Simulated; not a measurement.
# BN: what the settings do to the optical spectrum

Settings are changed, step by step, from a base run on BN. The cell comes from an older database entry, whose edges can differ from later determinations, mostly by under a per cent.

Method: DFT, PBE, plane-wave PAW, default files, scalar-relativistic, independent-particle optical response without local fields.

The database entry behind the starting cell differs from later determinations by our own check (about 0.3 % short, minor phase), so it need not match the best structure at ambient conditions.

## (1) The structure

It takes space group P6_3/mmc (No. 194, hexagonal). The conventional cell has a = 2.498 Å, b = 2.498 Å, c = 6.636 Å, α = 90.00°, β = 90.00°, γ = 120.00°. N has 3 B at 1.44 Å nearest. B has 3 N at 1.44 Å nearest. Farther neighbours and most contacts between anions are not listed.

## (2) Spectrum

The spectrum is a sum over vertical transitions between filled and empty bands at the fixed density, so many empty bands are needed.

input.yaml reads:

```yaml
crystal:
  lattice:
    - [2.49824, 0.0, 0.0]
    - [-1.24912, 2.1635393048, 0.0]
    - [0.0, 0.0, 6.6357]
  atoms:
    - { symbol: "N", position: [0.6666666667, 0.3333333333, 0.25] }
    - { symbol: "N", position: [0.3333333333, 0.6666666667, 0.75] }
    - { symbol: B, position: [0.6666666667, 0.3333333333, 0.75] }
    - { symbol: B, position: [0.3333333333, 0.6666666667, 0.25] }
kpoints:
  mp_grid: { grid: [11, 11, 4] }
scf:
  occupations: { method: fixed }
hamiltonian:
  xc: pbe
  pseudopotentials: { kind: paw }
output:
  optics:
    e_range: [0, 14]
    de: 0.05
    sigma: 0.1
    nscf_kmesh: { grid: [12, 12, 4] }
    bands: { spectra_wanted_up_to: 14 }
```

Command:

```console
$ dft run input.yaml --threads 4 --pin off --max-ram 8192MiB --backend cpu --events-out ev --progress --plain --runs-dir out
```

Numbers of over 12 decimals in the logs are rounded to 6 here.

The log of the run:

```text
[...]
Crystal: 4 atoms, lattice volume = 35.866 Å³
Basis set: ecut = 420 eV, 689 PW (Γ)
Bands: 12, of which v1, the nominal top of the filled ones, is band 8 counted from 1 (7 counted from 0)
[...]
Space group: P63/mmc (ITA 194), of the structure as read, at distance tolerance 3.3e-5 Å
k-points: 48 of 484
[...]
preconditioner: auto → none  [insulator: Δε(μ)=4.340 eV  Ē_g=15.900 eV  n_scr=4 (ndim 8)  ℏωp=24.8 eV  f_vac=0.022  ε∞_Penn≈3.4]
[...]
SCF 1 converged in 7 iterations: F = -1084.801884 eV  dr2 = 4.92e-12
[...]
SCF converged after 7 iterations
Free energy (F): -1084.801884 eV
[...]
Fermi energy:    4.823592 eV
[...]
(head of the table of spectra)
# eps_inf(xx yy zz) = 4.837318 4.837318 3.017139
# eps_inf_bands = all
# eps_inf_summed_bands(xx yy zz) = 4.773977 4.773977 2.864627
# eps_inf_completed(xx yy zz) = 4.837318 4.837318 3.017139
# k_sum = mesh_cells
# eps2_relative_error = 0.0009
# eps_inf_relative_error = 0.0045
# f_sum_n_eff(xx yy zz) = 12.031210 12.031210 8.724732 of n_electrons = 16.000000
# f_sum_n_eff_momentum_only(xx yy zz) = 12.977001 12.977001 10.383599
# n_bands = 21
# n_bands_set_by = photon_energy
# valid_up_to_ev = 20.314682
# evaluated_top_ev = 44.850000
# all_electron_strengths = true
# band_completion = completed
# lanczos_steps = 7
# wanted_up_to_ev = 14.000000
# change_inside_cells = 0.0016 (estimated)
```

Run time: 24 s. Hardware: 4 threads of Intel Xeon at 2.50GHz (Skylake/Cascade Lake), shared host; peak memory 0.58 GiB; 92 s of CPU time.

Read-outs, printed or worked out from the files:

```
electronic dielectric constant ε∞, mean over x, y and z (by symmetry where fewer were run) : 4.231
absorption onset, first axis (α over 10⁴ cm⁻¹, or the direct gap if that lies higher)      : 4.664 eV
main peak of Im epsilon, first axis                                                        : 5.706 eV
centre of weight of the strongest loss peak in the window                                  : 8.004 eV
least direct gap on the mesh                                                               : 4.664 eV
bands summed                                                                               : 21
spectra valid up to                                                                        : 20.31 eV
program's estimate of the k-sum error in Im epsilon                                        : 0.09 %
electrons in the f-sum                                                                     : 12.03
```

The Im ε has structure finer than the step of the table below, so its rows give means over 0.5 eV, whole bins alone (the curve runs from 0 to 14 eV). Peaks (eV: height): E ∥ x or y 5.70: 15.4; E ∥ z 4.85: 1.39, 9.95: 8.43, 13.65: 6.33.

Im ε against photon energy; means over each step:

| photon energy (eV) | E ∥ x or y | E ∥ z |
| --- | --- | --- |
| 4.0 | 0 | 0 |
| 4.5 | 1.04 | 0.256 |
| 5.0 | 6.87 | 1.33 |
| 5.5 | 11.2 | 1.08 |
| 6.0 | 10.5 | 0.821 |
| 6.5 | 4.86 | 0.612 |
| 7.0 | 2.95 | 0.457 |
| 7.5 | 2.00 | 0.366 |
| 8.0 | 1.43 | 0.328 |
| 8.5 | 1.07 | 0.324 |
| 9.0 | 0.841 | 0.371 |
| 9.5 | 0.688 | 2.72 |
| 10.0 | 0.590 | 7.57 |
| 10.5 | 0.540 | 5.53 |
| 11.0 | 0.692 | 4.15 |
| 11.5 | 0.713 | 3.64 |
| 12.0 | 0.662 | 2.43 |
| 12.5 | 0.799 | 1.53 |
| 13.0 | 3.68 | 3.32 |
| 13.5 | 7.74 | 5.84 |

## (3) Scissors of 0.4 eV

A scissors shift moves all empty bands up rigidly, as a cheap stand-in for the quasiparticle correction.

input.yaml, as its differences from that of step 2:

```diff
@@ -22,2 +22,3 @@
     sigma: 0.1
+    scissors: 0.4
     nscf_kmesh: { grid: [12, 12, 4] }
```

The log of the run:

```text
[...]
Crystal: 4 atoms, lattice volume = 35.866 Å³
Basis set: ecut = 420 eV, 689 PW (Γ)
Bands: 12, of which v1, the nominal top of the filled ones, is band 8 counted from 1 (7 counted from 0)
[...]
k-points: 48 of 484
[...]
SCF 1 converged in 7 iterations: F = -1084.801884 eV  dr2 = 4.92e-12
[...]
SCF converged after 7 iterations
Free energy (F): -1084.801884 eV
[...]
Fermi energy:    4.823592 eV
[...]
(head of the table of spectra)
# eps_inf(xx yy zz) = 4.650411 4.650411 2.947891
# eps_inf_bands = all
# eps_inf_summed_bands(xx yy zz) = 4.587701 4.587701 2.797041
# eps_inf_completed(xx yy zz) = 4.650411 4.650411 2.947891
# k_sum = mesh_cells
# eps2_relative_error = 0.0009
# eps_inf_relative_error = 0.0045
# f_sum_n_eff(xx yy zz) = 12.031210 12.031210 8.724732 of n_electrons = 16.000000
# f_sum_n_eff_momentum_only(xx yy zz) = 12.977001 12.977001 10.383599
# n_bands = 21
# n_bands_set_by = photon_energy
# valid_up_to_ev = 20.714682
# evaluated_top_ev = 45.250000
# all_electron_strengths = true
# band_completion = completed
# lanczos_steps = 7
# wanted_up_to_ev = 14.000000
# change_inside_cells = 0.0016 (estimated)
```

Run time: 23 s. Hardware: 4 threads; peak memory 0.59 GiB; 89 s of CPU time.

This step gave:

- electronic dielectric constant ε∞, mean over x, y and z (by symmetry where fewer were run): 4.083
- absorption onset, first axis (α over 10⁴ cm⁻¹, or the direct gap if that lies higher): 5.064 eV
- main peak of Im epsilon, first axis: 6.106 eV
- centre of weight of the strongest loss peak in the window: 8.429 eV
- least direct gap on the mesh: 5.064 eV
- spectra valid up to: 20.71 eV

The runs together, line E ∥ x or y. The Im ε, E ∥ x or y by photon energy; read off at these points:

| photon energy (eV) | base run | scissors of 0.4 eV |
| --- | --- | --- |
| 4.00 | 0 | 0 |
| 4.50 | 0.0380 | 0 |
| 5.00 | 6.89 | 0.878 |
| 5.50 | 10.5 | 7.28 |
| 5.70 | 15.4 | 8.23 |
| 6.00 | 10.3 | 13.2 |
| 6.10 | 8.94 | 15.4 |
| 6.50 | 4.71 | 8.94 |
| 7.00 | 2.92 | 4.23 |
| 7.50 | 1.99 | 2.69 |
| 8.00 | 1.43 | 1.85 |
| 8.50 | 1.07 | 1.34 |
| 9.00 | 0.838 | 1.02 |
| 9.50 | 0.686 | 0.802 |
| 10.00 | 0.591 | 0.662 |
| 10.50 | 0.534 | 0.570 |
| 11.00 | 0.719 | 0.534 |
| 11.50 | 0.713 | 0.723 |
| 12.00 | 0.654 | 0.692 |
| 12.50 | 0.785 | 0.657 |
| 13.00 | 3.67 | 0.846 |
| 13.50 | 8.32 | 5.77 |
| 14.00 | 8.91 | 7.89 |

ε∞ goes from 4.23 to 4.08, the least direct gap goes from 4.66 to 5.06 eV, the onset goes from 4.66 to 5.06 eV and the main peak goes from 5.71 to 6.11 eV, at about the same cost.

## (4) Scissors of 0.8 eV

input.yaml, as its differences from that of step 3:

```diff
@@ -22,3 +22,3 @@
     sigma: 0.1
-    scissors: 0.4
+    scissors: 0.8
     nscf_kmesh: { grid: [12, 12, 4] }
```

The log of the run:

```text
[...]
Crystal: 4 atoms, lattice volume = 35.866 Å³
Basis set: ecut = 420 eV, 689 PW (Γ)
Bands: 12, of which v1, the nominal top of the filled ones, is band 8 counted from 1 (7 counted from 0)
[...]
k-points: 48 of 484
[...]
SCF 1 converged in 7 iterations: F = -1084.801884 eV  dr2 = 4.92e-12
[...]
SCF converged after 7 iterations
Free energy (F): -1084.801884 eV
[...]
Fermi energy:    4.823592 eV
[...]
(head of the table of spectra)
# eps_inf(xx yy zz) = 4.483857 4.483857 2.885596
# eps_inf_bands = all
# eps_inf_summed_bands(xx yy zz) = 4.416136 4.416136 2.702890
# eps_inf_completed(xx yy zz) = 4.483857 4.483857 2.885596
# k_sum = mesh_cells
# eps2_relative_error = 0.0009
# eps_inf_relative_error = 0.0045
# f_sum_n_eff(xx yy zz) = 11.912326 11.912326 8.101311 of n_electrons = 16.000000
# f_sum_n_eff_momentum_only(xx yy zz) = 12.888489 12.888489 9.850690
# n_bands = 20
# n_bands_set_by = photon_energy
# valid_up_to_ev = 19.594220
# evaluated_top_ev = 45.000000
# all_electron_strengths = true
# band_completion = completed
# lanczos_steps = 8
# wanted_up_to_ev = 14.000000
# change_inside_cells = 0.0021 (estimated)
```

The job ended after 22 s (4 threads; peak memory 0.58 GiB).

This step gave:

| Property | Result |
| --- | --- |
| electronic dielectric constant ε∞, mean over x, y and z (by symmetry where fewer were run) | 3.951 |
| absorption onset, first axis (α over 10⁴ cm⁻¹, or the direct gap if that lies higher) | 5.464 eV |
| main peak of Im epsilon, first axis | 6.506 eV |
| centre of weight of the strongest loss peak in the window | 8.852 eV |
| least direct gap on the mesh | 5.464 eV |
| bands summed | 20 |
| spectra valid up to | 19.59 eV |
| electrons in the f-sum | 11.91 |

The runs together, line E ∥ x or y. The Im ε, E ∥ x or y by photon energy; read off at these points:

| photon energy (eV) | base run | scissors of 0.8 eV |
| --- | --- | --- |
| 4.00 | 0 | 0 |
| 4.50 | 0.0380 | 0 |
| 5.00 | 6.89 | 0 |
| 5.50 | 10.5 | 4.16 |
| 5.70 | 15.4 | 6.38 |
| 6.00 | 10.3 | 7.68 |
| 6.50 | 4.71 | 15.4 |
| 7.00 | 2.92 | 7.33 |
| 7.50 | 1.99 | 3.83 |
| 8.00 | 1.43 | 2.49 |
| 8.50 | 1.07 | 1.73 |
| 9.00 | 0.838 | 1.26 |
| 9.50 | 0.686 | 0.965 |
| 10.00 | 0.591 | 0.769 |
| 10.50 | 0.534 | 0.641 |
| 11.00 | 0.719 | 0.554 |
| 11.50 | 0.713 | 0.547 |
| 12.00 | 0.654 | 0.731 |
| 12.50 | 0.785 | 0.677 |
| 13.00 | 3.67 | 0.673 |
| 13.50 | 8.32 | 0.919 |
| 14.00 | 8.91 | 6.41 |

ε∞ goes from 4.23 to 3.95, the least direct gap goes from 4.66 to 5.46 eV, the onset goes from 4.66 to 5.46 eV and the main peak goes from 5.71 to 6.51 eV, at about the same cost.

## (5) Scissors of 1.2 eV

The gap is opened by hand; the transitions move up and the static response falls.

input.yaml, as its differences from that of step 4:

```diff
@@ -22,3 +22,3 @@
     sigma: 0.1
-    scissors: 0.8
+    scissors: 1.2
     nscf_kmesh: { grid: [12, 12, 4] }
```

The log of the run:

```text
[...]
Crystal: 4 atoms, lattice volume = 35.866 Å³
Basis set: ecut = 420 eV, 689 PW (Γ)
Bands: 12, of which v1, the nominal top of the filled ones, is band 8 counted from 1 (7 counted from 0)
[...]
k-points: 48 of 484
[...]
SCF 1 converged in 7 iterations: F = -1084.801884 eV  dr2 = 4.92e-12
[...]
SCF converged after 7 iterations
Free energy (F): -1084.801884 eV
[...]
Fermi energy:    4.823592 eV
[...]
(head of the table of spectra)
# eps_inf(xx yy zz) = 4.333953 4.333953 2.826580
# eps_inf_bands = all
# eps_inf_summed_bands(xx yy zz) = 4.266914 4.266914 2.645943
# eps_inf_completed(xx yy zz) = 4.333953 4.333953 2.826580
# k_sum = mesh_cells
# eps2_relative_error = 0.0009
# eps_inf_relative_error = 0.0045
# f_sum_n_eff(xx yy zz) = 11.912326 11.912326 8.101311 of n_electrons = 16.000000
# f_sum_n_eff_momentum_only(xx yy zz) = 12.888489 12.888489 9.850690
# n_bands = 20
# n_bands_set_by = photon_energy
# valid_up_to_ev = 19.994220
# evaluated_top_ev = 45.400000
# all_electron_strengths = true
# band_completion = completed
# lanczos_steps = 8
# wanted_up_to_ev = 14.000000
# change_inside_cells = 0.0021 (estimated)
```

It took 22 s on 4 threads; peak memory 0.58 GiB.

Numbers from this step:

| Property | Result |
| --- | --- |
| electronic dielectric constant ε∞, mean over x, y and z (by symmetry where fewer were run) | 3.831 |
| absorption onset, first axis (α over 10⁴ cm⁻¹, or the direct gap if that lies higher) | 5.864 eV |
| main peak of Im epsilon, first axis | 6.906 eV |
| centre of weight of the strongest loss peak in the window | 9.273 eV |
| least direct gap on the mesh | 5.864 eV |
| spectra valid up to | 19.99 eV |

The runs together, line E ∥ x or y. Im ε, E ∥ x or y against photon energy; read off at these points:

| photon energy (eV) | base run | scissors of 1.2 eV |
| --- | --- | --- |
| 4.00 | 0 | 0 |
| 4.50 | 0.0380 | 0 |
| 5.00 | 6.89 | 0 |
| 5.50 | 10.5 | 0 |
| 5.70 | 15.4 | 0.0380 |
| 6.00 | 10.3 | 6.21 |
| 6.50 | 4.71 | 8.23 |
| 6.90 | 3.18 | 15.4 |
| 7.00 | 2.92 | 13.9 |
| 7.50 | 1.99 | 6.15 |
| 8.00 | 1.43 | 3.48 |
| 8.50 | 1.07 | 2.30 |
| 9.00 | 0.838 | 1.62 |
| 9.50 | 0.686 | 1.19 |
| 10.00 | 0.591 | 0.919 |
| 10.50 | 0.534 | 0.739 |
| 11.00 | 0.719 | 0.624 |
| 11.50 | 0.713 | 0.545 |
| 12.00 | 0.654 | 0.602 |
| 12.50 | 0.785 | 0.746 |
| 13.00 | 3.67 | 0.667 |
| 13.50 | 8.32 | 0.701 |
| 14.00 | 8.91 | 0.999 |

ε∞ goes from 4.23 to 3.83, the least direct gap goes from 4.66 to 5.86 eV, the onset goes from 4.66 to 5.86 eV and the main peak goes from 5.71 to 6.91 eV, at about the same cost.

## (6) Scissors of 1.6 eV

input.yaml, as its differences from that of step 5:

```diff
@@ -22,3 +22,3 @@
     sigma: 0.1
-    scissors: 1.2
+    scissors: 1.6
     nscf_kmesh: { grid: [12, 12, 4] }
```

The log of the run:

```text
[...]
Crystal: 4 atoms, lattice volume = 35.866 Å³
Basis set: ecut = 420 eV, 689 PW (Γ)
Bands: 12, of which v1, the nominal top of the filled ones, is band 8 counted from 1 (7 counted from 0)
[...]
k-points: 48 of 484
[...]
SCF 1 converged in 7 iterations: F = -1084.801884 eV  dr2 = 4.92e-12
[...]
SCF converged after 7 iterations
Free energy (F): -1084.801884 eV
[...]
Fermi energy:    4.823592 eV
[...]
(head of the table of spectra)
# eps_inf(xx yy zz) = 4.197733 4.197733 2.771733
# eps_inf_bands = all
# eps_inf_summed_bands(xx yy zz) = 4.121784 4.121784 2.568765
# eps_inf_completed(xx yy zz) = 4.197733 4.197733 2.771733
# k_sum = mesh_cells
# eps2_relative_error = 0.0009
# eps_inf_relative_error = 0.0045
# f_sum_n_eff(xx yy zz) = 11.698995 11.698995 7.679067 of n_electrons = 16.000000
# f_sum_n_eff_momentum_only(xx yy zz) = 12.754592 12.754592 9.392205
# n_bands = 19
# n_bands_set_by = photon_energy
# valid_up_to_ev = 20.394220
# evaluated_top_ev = 44.800000
# all_electron_strengths = true
# band_completion = completed
# lanczos_steps = 9
# wanted_up_to_ev = 14.000000
# change_inside_cells = 0.0023 (estimated)
```

Run time: 23 s. Hardware: 4 threads; peak memory 0.58 GiB.

This step gave:

```
electronic dielectric constant ε∞, mean over x, y and z (by symmetry where fewer were run) : 3.722
absorption onset, first axis (α over 10⁴ cm⁻¹, or the direct gap if that lies higher)      : 6.264 eV
main peak of Im epsilon, first axis                                                        : 7.306 eV
centre of weight of the strongest loss peak in the window                                  : 9.693 eV
least direct gap on the mesh                                                               : 6.264 eV
bands summed                                                                               : 19
spectra valid up to                                                                        : 20.39 eV
electrons in the f-sum                                                                     : 11.70
```

The runs together, line E ∥ x or y. Table of Im ε, E ∥ x or y by photon energy; read off at these points:

| photon energy (eV) | base run | scissors of 1.6 eV |
| --- | --- | --- |
| 4.00 | 0 | 0 |
| 4.50 | 0.0380 | 0 |
| 5.00 | 6.89 | 0 |
| 5.50 | 10.5 | 0 |
| 5.70 | 15.4 | 0 |
| 6.00 | 10.3 | 2.8e-4 |
| 6.50 | 4.71 | 6.38 |
| 7.00 | 2.92 | 9.06 |
| 7.30 | 2.30 | 15.4 |
| 7.50 | 1.99 | 11.7 |
| 8.00 | 1.43 | 5.33 |
| 8.50 | 1.07 | 3.18 |
| 9.00 | 0.838 | 2.14 |
| 9.50 | 0.686 | 1.52 |
| 10.00 | 0.591 | 1.13 |
| 10.50 | 0.534 | 0.877 |
| 11.00 | 0.719 | 0.711 |
| 11.50 | 0.713 | 0.609 |
| 12.00 | 0.654 | 0.538 |
| 12.50 | 0.785 | 0.689 |
| 13.00 | 3.67 | 0.738 |
| 13.50 | 8.32 | 0.658 |
| 14.00 | 8.91 | 0.739 |

ε∞ goes from 4.23 to 3.72, the least direct gap goes from 4.66 to 6.26 eV, the onset goes from 4.66 to 6.26 eV and the main peak goes from 5.71 to 7.31 eV, at about the same cost.

## (7) Scissors of 2 eV

input.yaml, as its differences from that of step 6:

```diff
@@ -22,3 +22,3 @@
     sigma: 0.1
-    scissors: 1.6
+    scissors: 2.0
     nscf_kmesh: { grid: [12, 12, 4] }
```

The log of the run:

```text
[...]
Crystal: 4 atoms, lattice volume = 35.866 Å³
Basis set: ecut = 420 eV, 689 PW (Γ)
Bands: 12, of which v1, the nominal top of the filled ones, is band 8 counted from 1 (7 counted from 0)
[...]
k-points: 48 of 484
[...]
SCF 1 converged in 7 iterations: F = -1084.801884 eV  dr2 = 4.92e-12
[...]
SCF converged after 7 iterations
Free energy (F): -1084.801884 eV
[...]
Fermi energy:    4.823592 eV
[...]
(head of the table of spectra)
# eps_inf(xx yy zz) = 4.074193 4.074193 2.720526
# eps_inf_bands = all
# eps_inf_summed_bands(xx yy zz) = 3.999024 3.999024 2.519968
# eps_inf_completed(xx yy zz) = 4.074193 4.074193 2.720526
# k_sum = mesh_cells
# eps2_relative_error = 0.0009
# eps_inf_relative_error = 0.0047
# f_sum_n_eff(xx yy zz) = 11.698995 11.698995 7.679067 of n_electrons = 16.000000
# f_sum_n_eff_momentum_only(xx yy zz) = 12.754592 12.754592 9.392205
# n_bands = 19
# n_bands_set_by = photon_energy
# valid_up_to_ev = 20.794220
# evaluated_top_ev = 45.200000
# all_electron_strengths = true
# band_completion = completed
# lanczos_steps = 8
# wanted_up_to_ev = 14.000000
# change_inside_cells = 0.0018 (estimated)
```

It took 22 s on 4 threads; peak memory 0.57 GiB.

This step gave:

- electronic dielectric constant ε∞, mean over x, y and z (by symmetry where fewer were run): 3.623
- absorption onset, first axis (α over 10⁴ cm⁻¹, or the direct gap if that lies higher): 6.664 eV
- main peak of Im epsilon, first axis: 7.706 eV
- centre of weight of the strongest loss peak in the window: 10.11 eV
- least direct gap on the mesh: 6.664 eV
- spectra valid up to: 20.79 eV

The runs together, line E ∥ x or y. Table of Im ε, E ∥ x or y by photon energy; read off at these points:

| photon energy (eV) | base run | scissors of 2 eV |
| --- | --- | --- |
| 4.00 | 0 | 0 |
| 4.50 | 0.0380 | 0 |
| 5.00 | 6.89 | 0 |
| 5.50 | 10.5 | 0 |
| 5.70 | 15.4 | 0 |
| 6.00 | 10.3 | 0 |
| 6.50 | 4.71 | 0.0380 |
| 7.00 | 2.92 | 6.89 |
| 7.50 | 1.99 | 10.5 |
| 7.70 | 1.73 | 15.4 |
| 8.00 | 1.43 | 10.3 |
| 8.50 | 1.07 | 4.71 |
| 9.00 | 0.838 | 2.92 |
| 9.50 | 0.686 | 1.99 |
| 10.00 | 0.591 | 1.43 |
| 10.50 | 0.534 | 1.07 |
| 11.00 | 0.719 | 0.838 |
| 11.50 | 0.713 | 0.686 |
| 12.00 | 0.654 | 0.591 |
| 12.50 | 0.785 | 0.534 |
| 13.00 | 3.67 | 0.719 |
| 13.50 | 8.32 | 0.713 |
| 14.00 | 8.91 | 0.654 |

ε∞ goes from 4.23 to 3.62, the least direct gap goes from 4.66 to 6.66 eV, the onset goes from 4.66 to 6.66 eV and the main peak goes from 5.71 to 7.71 eV, at about the same cost.

## (8) Runs side by side

Times are for 4 threads of Intel Xeon at 2.50GHz (Skylake/Cascade Lake), shared host. The series side by side:

| no. | run | electronic dielectric constant ε∞, mean over x, y and z (by symmetry where fewer were run) | absorption onset, first axis (α over 10⁴ cm⁻¹, or the direct gap if that lies higher) (eV) | main peak of Im epsilon, first axis (eV) | time | memory (GiB) |
| --- | --- | --- | --- | --- | --- | --- |
| 1 | spectrum | 4.231 | 4.664 | 5.706 | 24 s | 0.58 |
| 2 | scissors of 0.4 eV | 4.083 | 5.064 | 6.106 | 23 s | 0.59 |
| 3 | scissors of 0.8 eV | 3.951 | 5.464 | 6.506 | 22 s | 0.58 |
| 4 | scissors of 1.2 eV | 3.831 | 5.864 | 6.906 | 22 s | 0.58 |
| 5 | scissors of 1.6 eV | 3.722 | 6.264 | 7.306 | 23 s | 0.58 |
| 6 | scissors of 2 eV | 3.623 | 6.664 | 7.706 | 22 s | 0.57 |

## (9) Summary of results

* electronic dielectric constant ε∞, mean over x, y and z (by symmetry where fewer were run) (independent particles): 4.23
* absorption onset, first axis (α over 10⁴ cm⁻¹, or the direct gap if that lies higher): 4.66 eV
* main peak of Im epsilon, first axis: 5.71 eV
* centre of weight of the strongest loss peak in the window, first axis: 8.00 eV

ε∞ moves most in “scissors of 2 eV” (-14 %), “scissors of 1.6 eV” (-12 %) and “scissors of 1.2 eV” (-9 %). Lines 0.1 eV wide carry a tail of absorption under the direct gap, past the threshold already at 4.53 eV. Across the runs of step 8 the electronic dielectric constant ε∞, mean over x, y and z (by symmetry where fewer were run) runs from 3.62 (scissors of 2 eV) to 4.23 (spectrum). Excitons and phonon-assisted transitions are missing, and so are local fields; PBE gaps are as a rule too small, which pulls the onset down and ε∞ up. In the base run ε includes the program's bounded estimate of what the bands above those summed add.

[Logs are printed without paths, hosts, clocks, repeated set-up lines and the standing remarks that a program may print on its own settings, such as how far it seeks lower states.]

[Hosts, paths, dates, database ids (printed as entryN), source tags and the programs' standing remarks are cut or masked in the printed files.]
